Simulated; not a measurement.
# Magnetic state of CeMnNi4 from several starts

Does CeMnNi4 prefer parallel or opposed moments?

Method: PBE with U = 6 eV on Ce f; plane-wave spin-polarised DFT, collinear, default PAW files, self-consistent single point.

In doubt: a part-filled 4f shell, where there is one, can sit in one of many states, so energies may not be the lowest and differences between runs may mislead.

### 1. Starting point

It takes space group F-43m (No. 216, cubic). Conventional cell: a = 6.934 Å, b = 6.934 Å, c = 6.934 Å, α = 90.00°, β = 90.00°, γ = 90.00°. Nearest to Ce lie 12 Ni at 2.88 Å and 4 Mn at 3.00 Å. Nearest to Mn lie 12 Ni at 2.87 Å and 4 Ce at 3.00 Å. Nearest to Ni lie 6 Ni at 2.43 to 2.48 Å and 3 Mn at 2.87 Å and 3 Ce at 2.88 Å. Farther neighbours are not listed.

### 2. Order 1, typed as ferro ++++++

The first start has every moment pointing the same way.

input.yaml

```yaml
crystal:
  lattice:
    - [0.0, 3.467053, 3.467053]
    - [3.467053, 0.0, 3.467053]
    - [3.467053, 3.467053, 0.0]
  atoms:
    - { symbol: Ce, position: [0.0, 0.0, 0.0], spin: 1.0 }
    - { symbol: Mn, position: [0.75, 0.75, 0.75], spin: 3.5 }
    - { symbol: Ni, position: [0.37620467, 0.37620467, 0.37620467], spin: 1.0 }
    - { symbol: Ni, position: [0.871386, 0.37620467, 0.37620467], spin: 1.0 }
    - { symbol: Ni, position: [0.37620467, 0.37620467, 0.871386], spin: 1.0 }
    - { symbol: Ni, position: [0.37620467, 0.871386, 0.37620467], spin: 1.0 }
magnetization:
  spin_polarized: true
kpoints:
  mp_grid: { grid: [8, 8, 8] }
hamiltonian:
  xc: pbe
  hubbard: { sites: [{ species: Ce, l: f, u_eff: 6.0 }] }
scf:
  occupations: { method: fermi_dirac, width: 0.1 }
checkpoint:
  write: ground.run
  compress: false
  write_wavefunctions: false
  write_every: 100000
```

Run with:

```sh
dft run input.yaml --threads 4 --pin off --max-ram 8192MiB --backend cpu --events-out ev --progress --plain --runs-dir out
```

Numbers of over 12 decimals in the logs are rounded to 6 here.

The log of the run:

```text
Ce: projections on atomic orbitals take those of the free atom [Kr 4d10] 4f1 5s2 5p6 5d1 6s2, of charge +0.00 (hamiltonian.pseudopotentials.projection_atoms); the dataset's partial waves leave at most 1.4e-5 of an orbital's norm unspanned inside its sphere
Mn: projections on atomic orbitals take those of the free atom [Ne] 3s2 3p6 3d5 4s2, of charge +0.00 (hamiltonian.pseudopotentials.projection_atoms); the dataset's partial waves leave at most 9.0e-7 of an orbital's norm unspanned inside its sphere
Ni: projections on atomic orbitals take those of the free atom [Ne] 3s2 3p6 3d8 4s2, of charge +0.00 (hamiltonian.pseudopotentials.projection_atoms); the dataset's partial waves leave at most 1.6e-6 of an orbital's norm unspanned inside its sphere
Engine: dft, aarch64-unknown-linux-gnu
Pseudopotentials: kind: paw
Pseudopotential: Ce, paw, valence charge 12, recommended cutoff 420 eV (normal), Ce.paw
Pseudopotential: Mn, paw, valence charge 15, recommended cutoff 420 eV (normal), Mn.paw
Pseudopotential: Ni, paw, valence charge 18, recommended cutoff 420 eV (normal), Ni.paw
Functional definition: PBE
  parameter kappa = 0.804
  parameter beta = 0.066725
  exchange = pbe_x(kappa = kappa, mu = beta*pi^2/3)
  correlation = pbe_c(beta = beta)
Crystal: 6 atoms, lattice volume = 83.351 Å³
Basis set: ecut = 420 eV, 1639 PW (Γ)
Bands: 67, of which v1, the nominal top of the filled ones, is band 50 counted from 1 (49 counted from 0)
Symmetry: 24 space group operations
Space group: F-43m (ITA 216), of the structure as read, at distance tolerance 4.4e-5 Å
Magnetic group: BNS 216.74 (UNI 1576), of the structure as read, at distance tolerance 4.4e-5 Å
k-points: 29 of 512 (time reversal used)
Non-local potential: Ce, projectors of the file, l = 0: 3, l = 1: 2, l = 2: 2, l = 3: 3
Non-local potential: Mn, projectors of the file, l = 0: 3, l = 1: 2, l = 2: 3, l = 3: 1
Non-local potential: Ni, projectors of the file, l = 0: 3, l = 1: 2, l = 2: 3, l = 3: 1
PAW form: soft (Blöchl's): semilocal exchange-correlation on the pseudo side does not see the compensation charge
PAW one-centre angular grid: Ce, 590 points (default); XC on 64 Gauss nodes
PAW one-centre angular grid: Mn, 590 points (default); XC on 64 Gauss nodes
PAW one-centre angular grid: Ni, 590 points (default); XC on 64 Gauss nodes
Initial density: superposition of atomic densities (chi_scale 0.1, normalization cell, long waves kept (reshape's long-wave potential 0.00 eV rms))
Starting moments: Σ|m| = 7.5 μB on 5 of 6 sites
Initial wavefunctions: pseudopotential atomic-orbital guess
Functional: x = pbe(κ = 0.804, μ = 0.219515), c = pbe(β = 0.066725)
SCF iter   1: F=—  HF=-33835.003780 eV  |F-HF|=—  |Δ(HF+E_count)|=         —  Δρ=1.20e-1 (↑4.32e-2 ↓1.20e-1)  dr2=1.50e1  dr2_m=2.74e0  M=6.240 μB ∫|m|=6.374 μB  β_m=0.30  ethr=3.10e-3  ⟨swp⟩=5.2  Hψ=12249  notcnv=0  defer=7
preconditioner: auto → Kerker (q_TF=auto, 2.808 Å⁻¹)  [metal: Δε(μ)=0.013 eV  Ē_g=8.080 eV  σ=0.100 eV  W_gap=0.03  n_scr=26 (ndim 8)  ℏωp=30.7 eV  f_vac=0.001  D(μ)=4.46/eV (n_scr^D=50)]
spin=Collinear: Kerker preconditioning applied to the charge; magnetization (m = ρ↑ − ρ↓) channel mixes plain (no charge-response kernel on spin).
SCF iter   2: F=—  HF=-33833.992623 eV  |F-HF|=—  |Δ(HF+E_count)|=    1.01e0  Δρ=6.06e-2 (↑6.06e-2 ↓5.44e-2)  dr2=4.37e0  dr2_m=6.00e-1  M=6.741 μB ∫|m|=6.939 μB  β_m=0.30  ethr=3.10e-3  ⟨swp⟩=2.9  Hψ=7594  notcnv=0  defer=1
SCF iter   3: F=—  HF=-33833.611640 eV  |F-HF|=—  |Δ(HF+E_count)|=   3.81e-1  Δρ=7.51e-2 (↑1.57e-2 ↓7.51e-2)  dr2=4.86e0  dr2_m=1.16e0  M=6.526 μB ∫|m|=6.722 μB  β_m=0.15  ethr=3.10e-3  ⟨swp⟩=2.6  Hψ=6294  notcnv=0
SCF iter   4: F=—  HF=-33833.280593 eV  |F-HF|=—  |Δ(HF+E_count)|=   3.31e-1  Δρ=3.07e-2 (↑2.20e-2 ↓3.07e-2)  dr2=5.85e-1  dr2_m=3.60e-1  M=6.611 μB ∫|m|=6.862 μB  β_m=0.30  ethr=3.10e-3  ⟨swp⟩=2.1  Hψ=5209  notcnv=0  defer=2
SCF iter   5: F=—  HF=-33833.271479 eV  |F-HF|=—  |Δ(HF+E_count)|=   9.11e-3  Δρ=7.51e-3 (↑7.51e-3 ↓4.97e-3)  dr2=6.80e-2  dr2_m=1.01e-2  M=6.441 μB ∫|m|=6.774 μB  β_m=0.39  ethr=5.90e-4  ⟨swp⟩=3.3  Hψ=7773  notcnv=0
SCF iter   6: F=—  HF=-33833.249083 eV  |F-HF|=—  |Δ(HF+E_count)|=   2.24e-2  Δρ=4.90e-3 (↑4.90e-3 ↓2.79e-3)  dr2=2.48e-2  dr2_m=4.62e-3  M=6.430 μB ∫|m|=6.744 μB  β_m=0.60  ethr=6.87e-5  ⟨swp⟩=2.7  Hψ=7722  notcnv=0
SCF iter   7: F=—  HF=-33833.255181 eV  |F-HF|=—  |Δ(HF+E_count)|=   6.10e-3  Δρ=2.14e-3 (↑2.14e-3 ↓1.19e-3)  dr2=6.71e-3  dr2_m=3.07e-4  M=6.407 μB ∫|m|=6.705 μB  β_m=0.70  ethr=2.50e-5  ⟨swp⟩=2.5  Hψ=6767  notcnv=0
SCF iter   8: F=—  HF=-33833.253475 eV  |F-HF|=—  |Δ(HF+E_count)|=   1.71e-3  Δρ=1.71e-3 (↑9.30e-4 ↓1.71e-3)  dr2=5.21e-3  dr2_m=3.23e-4  M=6.398 μB ∫|m|=6.682 μB  β_m=0.85  ethr=6.78e-6  ⟨swp⟩=2.2  Hψ=5411  notcnv=0
SCF iter   9: F=—  HF=-33833.253310 eV  |F-HF|=—  |Δ(HF+E_count)|=   1.66e-4  Δρ=9.55e-4 (↑5.74e-4 ↓9.55e-4)  dr2=1.47e-3  dr2_m=1.29e-4  M=6.394 μB ∫|m|=6.674 μB  β_m=0.80  ethr=5.26e-6  ⟨swp⟩=1.5  Hψ=4093  notcnv=0
SCF iter  10: F=—  HF=-33833.253237 eV  |F-HF|=—  |Δ(HF+E_count)|=   7.30e-5  Δρ=3.52e-4 (↑1.72e-4 ↓3.52e-4)  dr2=1.47e-4  dr2_m=2.93e-5  M=6.390 μB ∫|m|=6.667 μB  β_m=0.90  ethr=1.48e-6  ⟨swp⟩=1.2  Hψ=3980  notcnv=0
[...]
Initial density: handed on by an earlier stage of this run
Starting moments: Σ|m| = 7.5 μB on 5 of 6 sites; this step starts from the density that it was given
[...]
iteration 1: the SCF starts in the orbital order of the open f shells that the search before it chose, by its bands or by converging an SCF in each of two, with that order's moments; the next order that was found lies 10 meV higher
preconditioner: auto → Kerker (q_TF=auto, 2.808 Å⁻¹)  [metal: Δε(μ)=0.033 eV  Ē_g=7.159 eV  σ=0.100 eV  W_gap=0.08  n_scr=26 (ndim 8)  ℏωp=30.7 eV  f_vac=0.002  D(μ)=4.72/eV (n_scr^D=58)]
spin=Collinear: Kerker preconditioning applied to the charge; magnetization (m = ρ↑ − ρ↓) channel mixes plain (no charge-response kernel on spin).
[...]
SCF iter  16: F=—  HF=-33833.305551 eV  |F-HF|=—  |Δ(HF+E_count)|=   1.05e-2  Δρ=1.13e-2 (↑6.84e-3 ↓1.13e-2)  dr2=4.94e-2  dr2_m=6.01e-2  M=-4.422 μB ∫|m|=6.762 μB  β_m=0.43  ethr=2.53e-5  ⟨swp⟩=2.0  Hψ=6278  notcnv=0  defer=292
SCF iter  17: F=—  HF=-33833.299439 eV  |F-HF|=—  |Δ(HF+E_count)|=   6.11e-3  Δρ=1.16e-2 (↑8.84e-3 ↓1.16e-2)  dr2=2.95e-2  dr2_m=7.61e-2  M=-4.424 μB ∫|m|=6.781 μB  β_m=0.48  ethr=2.53e-5  ⟨swp⟩=1.7  Hψ=4324  notcnv=0  defer=296
SCF iter  18: F=—  HF=-33833.317144 eV  |F-HF|=—  |Δ(HF+E_count)|=   1.77e-2  Δρ=5.22e-3 (↑5.22e-3 ↓1.11e-3)  dr2=1.63e-2  dr2_m=7.31e-3  M=-4.383 μB ∫|m|=6.739 μB  β_m=0.80  ethr=2.53e-5  ⟨swp⟩=1.7  Hψ=5042  notcnv=0  defer=302
SCF iter  19: F=—  HF=-33833.317694 eV  |F-HF|=—  |Δ(HF+E_count)|=   5.50e-4  Δρ=1.89e-3 (↑1.89e-3 ↓5.55e-4)  dr2=3.94e-3  dr2_m=7.28e-4  M=-4.388 μB ∫|m|=6.747 μB  β_m=0.90  ethr=1.65e-5  ⟨swp⟩=1.2  Hψ=4062  notcnv=0  defer=302
SCF iter  20: F=—  HF=-33833.317441 eV  |F-HF|=—  |Δ(HF+E_count)|=   2.54e-4  Δρ=3.12e-4 (↑3.12e-4 ↓2.99e-4)  dr2=2.87e-4  dr2_m=4.09e-6  M=-4.401 μB ∫|m|=6.766 μB  β_m=0.95  ethr=3.98e-6  ⟨swp⟩=1.5  Hψ=5108  notcnv=0  defer=302
SCF iter  21: F=—  HF=-33833.317437 eV  |F-HF|=—  |Δ(HF+E_count)|=   3.71e-6  Δρ=2.14e-4 (↑2.14e-4 ↓1.33e-4)  dr2=6.88e-5  dr2_m=1.65e-6  M=-4.402 μB ∫|m|=6.770 μB  β_m=0.98  ethr=2.90e-7  ⟨swp⟩=2.3  Hψ=5468  notcnv=0  defer=300
SCF iter  22: F=—  HF=-33833.317431 eV  |F-HF|=—  |Δ(HF+E_count)|=   5.61e-6  Δρ=3.58e-5 (↑3.58e-5 ↓1.98e-5)  dr2=1.91e-6  dr2_m=9.14e-8  M=-4.402 μB ∫|m|=6.771 μB  β_m=0.99  ethr=6.95e-8  ⟨swp⟩=1.5  Hψ=4550  notcnv=0  defer=300
SCF iter  23: F=—  HF=-33833.317431 eV  |F-HF|=—  |Δ(HF+E_count)|=   4.27e-8  Δρ=3.77e-6 (↑3.77e-6 ↓2.74e-6)  dr2=1.02e-8  dr2_m=3.67e-9  M=-4.402 μB ∫|m|=6.771 μB  β_m=0.97  ethr=1.93e-9  ⟨swp⟩=2.2  Hψ=6431  notcnv=0  defer=302
SCF iter  24: F=—  HF=-33833.317431 eV  |F-HF|=—  |Δ(HF+E_count)|=   3.92e-8  Δρ=1.17e-5 (↑1.17e-5 ↓1.14e-5)  dr2=2.90e-7  dr2_m=2.78e-9  M=-4.402 μB ∫|m|=6.771 μB  β_m=0.97  ethr=1.03e-11  ⟨swp⟩=3.1  Hψ=7953  notcnv=0  defer=302
SCF iter  25: F=-33833.317431 eV  HF=-33833.317431 eV  |F-HF|=3.03e-9  |Δ(HF+E_count)|=   3.53e-8  Δρ=1.26e-6 (↑1.26e-6 ↓7.72e-7)  dr2=4.07e-9  dr2_m=2.22e-10  M=-4.402 μB ∫|m|=6.771 μB  ethr=1.03e-11  ⟨swp⟩=9.1  Hψ=15762  notcnv=0
SCF 1 converged in 25 iterations: F = -33833.317431 eV  dr2 = 4.07e-9
  greatest PAW one-centre occupation: 1.002 electrons in one spin orbital (limit 2), on the Mn atom at site 1 (counted from 0), in its partial waves of l = 1
SCF converged after 36 iterations (11 of them in the search for the orbital order of the open f shells)
Magnetization: -4.4023 μB (47.2988 up, 51.7012 down)
Absolute magnetization: 6.7616 μB (∫|ρ↑−ρ↓|, with the PAW one-centre terms)
Spin contamination: 1.1147 ħ² per cell (⟨S²⟩ above its minimum at these occupations)
Per-site moments (μB) at R_I (Å): [(0.962234, 1.186879), (-3.932871, 1.184801), (-0.374921, 1.001529), (-0.374921, 1.001529), (-0.374921, 1.001529), (-0.374921, 1.001529)]
Free energy (F): -33833.317431 eV
Harris-Foulkes:  -33833.317431 eV  (|F-HF|=3.03e-9)
Internal energy: -33833.167626 eV  (E = F + TS)
E sigma→0 (E₀):  -33833.242529 eV
Entropy (-TS):   -0.149805 eV (-24.968 meV/atom)
Fermi energy:    17.219283 eV
--- Per-component energies (eV) ---
  E_band       = -1364.172748
  E_kinetic    = 1810.398666
  E_local      = -18232.994800  (includes V_loc(G=0)·N_el)
  E_nonlocal   = 2755.476253
  E_hartree    = 7758.246014
  E_xc         = -676.870695
  E_vxc        = -831.697967  (∫ρ·V_xc dr)
  E_hubbard    = 0.478825  (on-site DFT+U / exact-exchange correction)
  E_vhub       = -2.366974  (the Hubbard potential's part of the band-sum identity)
  E_paw        = -13307.122428  (= ΣΔE_a)
  E_vpaw       = -2379.482556  (= ΣTr[D̂ρ^β])
  E_aug_tail   = 0.002159  (compensation charges beyond the density's cutoff)
  E_ewald      = -13940.781621
  E_smearing   = -0.149805  (= −TS)
  E_closure    = -0.000000  (closes the sum)
  Σ components = -33833.317431   (vs F -33833.317431, Δ=0.00e0)
Occupation matrices written to <dir>
```

Elapsed: 54 s, on 4 threads of Arm Neoverse V2, shared host; peak memory 0.84 GiB.

In the SCF lines HF is the Harris–Foulkes energy and dr2 the Hartree energy of the density residual, in eV; the loop may stop once dr2 is under the threshold and the program's other checks hold. Hψ counts applications of the Hamiltonian.

Site moment by atom:

```
atom  site moment (μB)
 Ce1              0.96
 Mn2             -3.93
 Ni3             -0.37
 Ni4             -0.37
 Ni5             -0.37
 Ni6             -0.37
```

The run ends ferrimagnetic, with moments up to 3.93 μB; some typed moments turned over.

### 3. Start 2: antiferro q=(0,0,1/2) +−+−+−+−+−−+

Wavevectors q are in fractions of the reciprocal vectors of the first cell as typed.

Opposed moments come next; the k mesh has the same density, so that energies compare.

To compare like with like, the orbital state of the lowest run so far is carried over.

This order needs a doubled cell of 12 atoms.

input.yaml

```yaml
crystal:
  lattice:
    - [0.0, 3.467053, 3.467053]
    - [3.467053, 0.0, 3.467053]
    - [6.934106, 6.934106, 0.0]
  atoms:
    - { symbol: Ce, position: [0.0, 0.0, 0.0], spin: 1.0 }
    - { symbol: Ce, position: [0.0, 0.0, 0.5], spin: -1.0 }
    - { symbol: Mn, position: [0.75, 0.75, 0.375], spin: 3.5 }
    - { symbol: Mn, position: [0.75, 0.75, 0.875], spin: -3.5 }
    - { symbol: Ni, position: [0.37620467, 0.37620467, 0.188102335], spin: 1.0 }
    - { symbol: Ni, position: [0.37620467, 0.37620467, 0.688102335], spin: -1.0 }
    - { symbol: Ni, position: [0.871386, 0.37620467, 0.188102335], spin: 1.0 }
    - { symbol: Ni, position: [0.871386, 0.37620467, 0.688102335], spin: -1.0 }
    - { symbol: Ni, position: [0.37620467, 0.37620467, 0.435693], spin: 1.0 }
    - { symbol: Ni, position: [0.37620467, 0.37620467, 0.935693], spin: -1.0 }
    - { symbol: Ni, position: [0.37620467, 0.871386, 0.188102335], spin: -1.0 }
    - { symbol: Ni, position: [0.37620467, 0.871386, 0.688102335], spin: 1.0 }
magnetization:
  spin_polarized: true
kpoints:
  mp_grid: { grid: [8, 8, 4] }
hamiltonian:
  xc: pbe
  hubbard:
    occupation_matrices:
      a0_more:
        matrix:
          - [0.0115, 0.0, 0.0, 0.0, 0.0, 0.0, 0.0]
          - [0.0, 0.0114, 0.0, 0.0, 0.0, -0.0001, 0.0]
          - [0.0, 0.0, 0.0114, 0.0, 0.0, 0.0, 0.0001]
          - [0.0, 0.0, 0.0, 0.0113, 0.0, 0.0, 0.0]
          - [0.0, 0.0, 0.0, 0.0, 0.9732, 0.0, 0.0]
          - [0.0, -0.0001, 0.0, 0.0, 0.0, 0.0114, 0.0]
          - [0.0, 0.0, 0.0001, 0.0, 0.0, 0.0, 0.0114]
      a0_less:
        matrix:
          - [0.0101, 0.0, 0.0, 0.0, 0.0, 0.0, 0.0]
          - [0.0, 0.0095, 0.0, 0.0, 0.0, -0.0005, 0.0]
          - [0.0, 0.0, 0.0095, 0.0, 0.0, 0.0, 0.0005]
          - [0.0, 0.0, 0.0, 0.0092, 0.0, 0.0, 0.0]
          - [0.0, 0.0, 0.0, 0.0, 0.0089, 0.0, 0.0]
          - [0.0, -0.0005, 0.0, 0.0, 0.0, 0.0098, 0.0]
          - [0.0, 0.0, 0.0005, 0.0, 0.0, 0.0, 0.0098]
    sites:
      - { site: 0, l: f, u_eff: 6.0, starting_ns: [{ spin: up, occupation_matrix: a0_more }, { spin: down, occupation_matrix: a0_less }] }
      - { site: 1, l: f, u_eff: 6.0, starting_ns: [{ spin: up, occupation_matrix: a0_less }, { spin: down, occupation_matrix: a0_more }] }
scf:
  occupations: { method: fermi_dirac, width: 0.1 }
  lower_state_search: "off"
checkpoint:
  write: ground.run
  compress: false
  write_wavefunctions: false
  write_every: 100000
```

The log of the run:

```text
Warning: crystal.symmetry: narrowed to the stabiliser of the occupation matrices — unitary ops 2 → 1, anti-unitary 2 → 1; lowered by the specified shells (site 0, l: f), (site 1, l: f); largest admitted image defect 3.5e-18, smallest excluded 7.2e-5 — at a rounding scale rather than a splitting's, so precision (not physics) most likely lowered the group: (i) a fixed point transcribed at too few decimals — re-emit the block at full precision (to 7 decimals or more, rounded to nearest) from a symmetrised source (a converged report's `n_mat` / `n_mat_spinor`) (of a frozen-density pass: in the run whose state it reads); [rest of the remark cut]
[...]
Crystal: 12 atoms, lattice volume = 166.702 Å³
Basis set: ecut = 420 eV, 3261 PW (Γ)
Bands: 129, of which v1, the nominal top of the filled ones, is band 99 counted from 1 (98 counted from 0)
Symmetry: 1 space group operations
k-points: 132 of 256 (time reversal used)
[...]
Starting moments: Σ|m| = 17 μB on 12 of 12 sites
[...]
SCF iter   1: F=—  HF=-67672.708403 eV  |F-HF|=—  |Δ(HF+E_count)|=         —  Δρ=1.21e-1 (↑1.21e-1 ↓1.21e-1)  dr2=6.13e1  dr2_m=8.79e0  M=0.000 μB ∫|m|=10.539 μB  β_m=0.30  ethr=3.10e-3  ⟨swp⟩=4.9  Hψ=53064  notcnv=0  defer=1125
[...]
SCF iter   9: F=—  HF=-67666.439037 eV  |F-HF|=—  |Δ(HF+E_count)|=   5.11e-2  Δρ=1.26e-2 (↑1.26e-2 ↓1.26e-2)  dr2=1.87e-2  dr2_m=2.37e-1  M=0.000 μB ∫|m|=11.768 μB  β_m=0.30  ethr=7.24e-6  ⟨swp⟩=2.7  Hψ=28481  notcnv=0  defer=1978
[...]
spin-set hold released at iteration 9 (site moments contracting): the magnetisation degrees of freedom join the quasi-Newton model from the next iteration; the mixer history was flushed
SCF iter  10: F=—  HF=-67666.476802 eV  |F-HF|=—  |Δ(HF+E_count)|=   3.78e-2  Δρ=1.09e-2 (↑1.09e-2 ↓1.09e-2)  dr2=3.80e-2  dr2_m=1.70e-1  M=0.000 μB ∫|m|=11.718 μB  β_m=0.65  ethr=7.24e-6  ⟨swp⟩=2.1  Hψ=24223  notcnv=0  defer=1956
[...]
SCF iter  29: F=-67666.534931 eV  HF=-67666.534931 eV  |F-HF|=6.98e-8  |Δ(HF+E_count)|=   1.15e-7  Δρ=4.40e-6 (↑4.40e-6 ↓4.40e-6)  dr2=7.84e-8  dr2_m=9.27e-9  M=0.000 μB ∫|m|=11.477 μB  ethr=5.05e-11  ⟨swp⟩=2.0  Hψ=46718  notcnv=0
SCF 1 converged in 29 iterations: F = -67666.534931 eV  dr2 = 7.84e-8
[...]
SCF converged after 29 iterations
Magnetization: 0.0000 μB (99.0000 up, 99.0000 down)
Absolute magnetization: 11.4565 μB (∫|ρ↑−ρ↓|, with the PAW one-centre terms)
[...]
Per-site moments (μB) at R_I (Å): [(0.961087, 1.186879), (-0.961087, 1.186879), (3.958683, 1.184801), (-3.958683, 1.184801), (0.076690, 1.001529), (-0.076690, 1.001529), (0.076690, 1.001529), (-0.076690, 1.001529), (0.179373, 1.001529), (-0.179373, 1.001529), (0.076633, 1.001529), (-0.076633, 1.001529)]
Free energy (F): -67666.534931 eV
[...]
Internal energy: -67666.204388 eV  (E = F + TS)
E sigma→0 (E₀):  -67666.369659 eV
Entropy (-TS):   -0.330543 eV (-27.545 meV/atom)
Fermi energy:    17.220552 eV
[...]
--- Specified on-site occupations, and those of the state reported ---
  electrons in the specified blocks: 2.2168 specified, 2.2202 found
  site 0 (l=f) ↑: largest change of an orbital's occupation 0.0147; electrons 1.0416 specified, 1.0428 found; spectral distance 0.0028
  site 1 (l=f) ↓: largest change of an orbital's occupation 0.0147; electrons 1.0416 specified, 1.0428 found; spectral distance 0.0028
[...]
Occupation matrices written to <dir>
```

Wall time 3.6 min (4 threads); peak memory 3.9 GiB; 14 min of CPU time.

Site moment by atom:

```
atom  site moment (μB)
 Ce1              0.96
 Ce2             -0.96
 Mn3              3.96
 Mn4             -3.96
 Ni5              0.08
 Ni6             -0.08
 Ni7              0.08
 Ni8             -0.08
 Ni9              0.18
Ni10             -0.18
Ni11              0.08
Ni12             -0.08
```

The run ends antiferromagnetic, with moments up to 3.96 μB; some typed moments fell under 0.15 μB, 8.33 meV an atom above the first run in free energy.

[end of part 1 of 2]

[Logs and program files are shortened in this print: banners, set-up blocks, solver, clock and traceback lines can be left out without a mark of their own.]

[Logs are printed without paths, hosts, clocks, repeated set-up lines and the standing remarks that a program may print on its own settings, such as how far it seeks lower states.]

[Hosts, paths, dates, database ids (printed as entryN), source tags and the programs' standing remarks are cut or masked in the printed files.]

[Where a cell is said to come from a database of computed structures, the database is the Materials Project.]
